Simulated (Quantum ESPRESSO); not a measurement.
# SrO: pressure against volume, fitted and tested on a withheld row

The database entry behind the starting cell differs from later determinations by our own check (about 0.5 % short), so it need not match the best structure at ambient conditions.

System: SrO, 1 Sr and 1 O in the cell, space group Fm-3m. From the study “SrO (Fm-3m): pressure coefficients of the zone-centre modes”.

Method: DFT LDA, scalar-relativistic, plane waves, PseudoDojo norm-conserving pseudopotentials (Quantum ESPRESSO 7.5). Settings shared by all rows: cutoff 92 Ry, 8×8×8 k-mesh, fixed occupations, SCF threshold 1.00e-12 Ry.

Each row is one run; the cell is scaled evenly and the fractional positions agree within 0.0002.

Computed values, one withheld (times on 4 MPI ranks of Arm Neoverse V1, shared host):

```csv
volume (Å³/atom),pressure (GPa),time
14.095,20.01,5.8 s
14.411,16.01,5.8 s
14.766,?,7.6 s
15.171,8.00,8.4 s
15.642,4.00,9.2 s
16.204,0.00,10 s
16.898,-3.99,9.2 s
```

What pressure should the row at volume = 14.766 Å³/atom hold? Fit a suitable law to the other rows.

**Law.** The bulk modulus is B = −dP/d ln V, and it changes with volume, so the pressure is fitted as a parabola in u = ln(V/15.171). In symbols, P = c0 + c1 u + c2 u², with pressure in GPa.

**Fit.** Least squares on 6 rows gives c0 = 8.0445, c1 = -141.476 and c2 = 279.811.

```csv
volume (Å³/atom),u,computed,fit,computed − fit
14.095,-0.073566,20.01,19.967,0.043
14.411,-0.051394,16.01,16.055,-0.045
15.171,0,8.00,8.044,-0.044
15.642,0.030574,4.00,3.981,0.019
16.204,0.065872,0.00,-0.061,0.061
16.898,0.10781,-3.99,-3.956,-0.034
```

At V = 15.171, where u = 0, the slope gives B = −dP/d ln V = 141 GPa. The fit crosses zero pressure at u = 0.0653, V = 16.19 Å³/atom.

**Prediction.** At volume = 14.766 Å³/atom, u = -0.027058, so the law predicts 12.077 GPa. The computed value is 12.01 GPa, 0.067 below the prediction (0.6 % of it). The row lies between fitted rows, so this is an interpolation. The miss is 1.6 times the rms residual of the fit, 0.043.

[Host names and launcher messages were left out of these logs when they were recorded.]

[Logs are printed without paths, hosts, clocks, repeated set-up lines and the standing remarks that a program may print on its own settings, such as how far it seeks lower states.]

[Hosts, paths, dates, database ids (printed as entryN), source tags and the programs' standing remarks are cut or masked in the printed files.]
